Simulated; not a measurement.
# Mg2Ge (Fm-3m): energy less the reference against strain, fitted and tested on a withheld row

The database entry behind the starting cell differs from later determinations by our own check (0.1 to 0.3 % short, probably kX units), so it need not match the best structure at ambient conditions.

System: Mg2Ge (Fm-3m), 2 Mg and 1 Ge in the cell. From the study “Mg2Ge (Fm-3m) under biaxial strain in the (111) plane”.

Method: DFT PBEsol, scalar-relativistic, plane waves, PAW; PAW set soft_1. Settings shared by all rows: cutoff 420 eV, Gaussian occupations, smearing width 0.01 eV. The PAW files were made for PBE; the program adapts parts of them to the functional of the run, but their partial waves stay those of PBE, an approximation that was not tested in this session. Only the zone centre was solved, so an instability at another wavevector cannot show here.

Stress is positive in compression; energies are extrapolated to zero smearing, and E0 is that at rest; the edges not held and the atoms are relaxed in each cell; all runs use 12×12×12 k points and Gaussian smearing of 0.01 eV.

Computed values, one withheld:

| strain (%) | energy less the reference (meV/atom) |
| --- | --- |
| -4 | ? |
| -3 | 16.24 |
| -2 | 7.06 |
| -1 | 1.73 |
| 0 | 0.00 |
| 1 | 1.62 |
| 2 | 6.31 |
| 3 | 13.83 |
| 4 | 23.89 |

**Question.** Fit the rows given and predict the energy less the reference at strain = -4 %.

**Law.** Counted from rest, the energy starts with the square of the strain, and a cubic term holds the first anharmonic part. In symbols, E = c2 x² + c3 x³, x in %, with energy less the reference in meV/atom.

**Fit.** Least squares on 7 rows gives c2 = 1.6712 and c3 = -0.044599.

| strain (%) | computed | fit | computed − fit |
| --- | --- | --- | --- |
| -3 | 16.24 | 16.245 | -0.005 |
| -2 | 7.06 | 7.042 | 0.018 |
| -1 | 1.73 | 1.716 | 0.014 |
| 1 | 1.62 | 1.627 | -0.007 |
| 2 | 6.31 | 6.328 | -0.018 |
| 3 | 13.83 | 13.837 | -0.007 |
| 4 | 23.89 | 23.885 | 0.005 |

The cubic term is negative, so stretching costs less than compression of the same size.

**Prediction.** At strain = -4 % the law predicts 29.594 meV/atom. The computed value is 29.61 meV/atom, 0.016 above the prediction. The row lies beyond the fitted rows, so this is an extrapolation. The miss is 1.4 times the rms residual of the fit, 0.012.

Wall times in the study that this comes from, which may hold more runs than are used here (PBEsol, Mg2Ge, 3 atoms, cutoff 420 eV), all on 4 threads of AMD EPYC 9R14 (Zen 4), shared host:

| run | k-mesh | runs | wall time |
| --- | --- | --- | --- |
| cell relaxation | 10×10×10 | 1 | 2.3 s |
| cell relaxation | 12×12×12 | 9 | 2 to 9.9 s each |
| DFPT phonons | 12×12×12 | 9 | 9.7 to 33 s each |

[Hosts, paths, dates, database ids (printed as entryN), source tags and the programs' standing remarks are cut or masked in the printed files.]
